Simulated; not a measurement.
A series of runs on BaNaBiWO6 (F-43m).

```cif
data_structure
_symmetry_space_group_name_H-M 'P 1'
_symmetry_Int_Tables_number 1
_cell_length_a 6.0565
_cell_length_b 6.0565
_cell_length_c 6.0565
_cell_angle_alpha 60.000
_cell_angle_beta 60.000
_cell_angle_gamma 60.000
_cell_volume 157.09
loop_
_atom_site_label
_atom_site_type_symbol
_atom_site_fract_x
_atom_site_fract_y
_atom_site_fract_z
_atom_site_occupancy
Na1 Na 0.75000 0.75000 0.75000 1
Ba2 Ba 0.25000 0.25000 0.25000 1
Bi3 Bi 0.00000 0.00000 0.00000 1
W4 W 0.50000 0.50000 0.50000 1
O5 O 0.72618 0.27382 0.27382 1
O6 O 0.27382 0.72618 0.72618 1
O7 O 0.72618 0.72618 0.27382 1
O8 O 0.27382 0.27382 0.72618 1
O9 O 0.27382 0.72618 0.27382 1
O10 O 0.72618 0.27382 0.72618 1
```

The cell is the Materials Project's (PBE, PBE+U or r2SCAN) relaxed one; the ions were relaxed with PBE or PBE+U in the database cell. Spin-orbit coupling is left out unless a run names it.

Gaps on one mesh (2×2×2 mesh, 655 empty bands, screening to 150 eV, PAW set soft_1 files) as the start is changed. Program: an electronic-structure code.

```
                         run  exact-exchange fraction  start gap (eV)  G0W0 gap (eV)
                         PBE                        0           1.980          2.785
 PBE with 5 % exact exchange                     0.05           2.318          2.934
PBE with 35 % exact exchange                     0.35           4.451          3.722
PBE with 75 % exact exchange                     0.75           7.539          4.590
PBE with 90 % exact exchange                      0.9           8.757          4.879
```

Q: Fit the last column against the exact-exchange fraction by a straight line and predict the withheld run, PBE with 40 % exact exchange (exact-exchange fraction = 0.4). How good is the prediction?

Least squares: the means are x = 0.41 and y = 3.782 eV; Σ(x − x̄)(y − ȳ) = 1.53 and Σ(x − x̄)² = 0.657, so the slope is 2.328.

G0W0: 2.827 +2.3285 x eV, with an r.m.s. residual of 0.046 eV. It predicts 3.759 eV; the run gave 3.840 eV, a miss of +0.081 eV, 4 % of the range of the series. The prediction is good.

The start's gap rises by 7.52 eV per unit and the G0W0 gap by 2.33 eV, 31 % of it: G0W0 removes part of the dependence on its start, not all.

Limits: not at the basis limit; no spin-orbit coupling; coarse k mesh.

Measured cost of this study's runs, whether or not they are used above (G0W0, BaNaBiWO6, 10 atoms, k-mesh 2×2×2, cutoff 420 eV, 655 empty bands, screening cutoff 150 eV, contour deformation), all on 1 × NVIDIA H100 80GB HBM3 (shared by up to 6 runs) with 2 threads of AMD EPYC 7R13 (Zen 3), shared host:

| level | runs | wall time |
| --- | --- | --- |
| PBE | 1 | 10 s |
| PBE-type hybrid | 5 | 36 to 42 s each |

[Paths, hosts, dates, memory and timing lines, banners, echoed tables and standing remarks are left out of the program output.]

[Logs are printed without paths, hosts, clocks, repeated set-up lines and the standing remarks that a program may print on its own settings, such as how far it seeks lower states.]

[Runs of the session that timed out or met a known fault of the program may be left out.]

[Cells called generated may have been cut or substituted from an entry of the Crystallography Open Database or the Materials Project.]

[Hosts, paths, dates, database ids (printed as entryN), source tags and the programs' standing remarks are cut or masked in the printed files.]
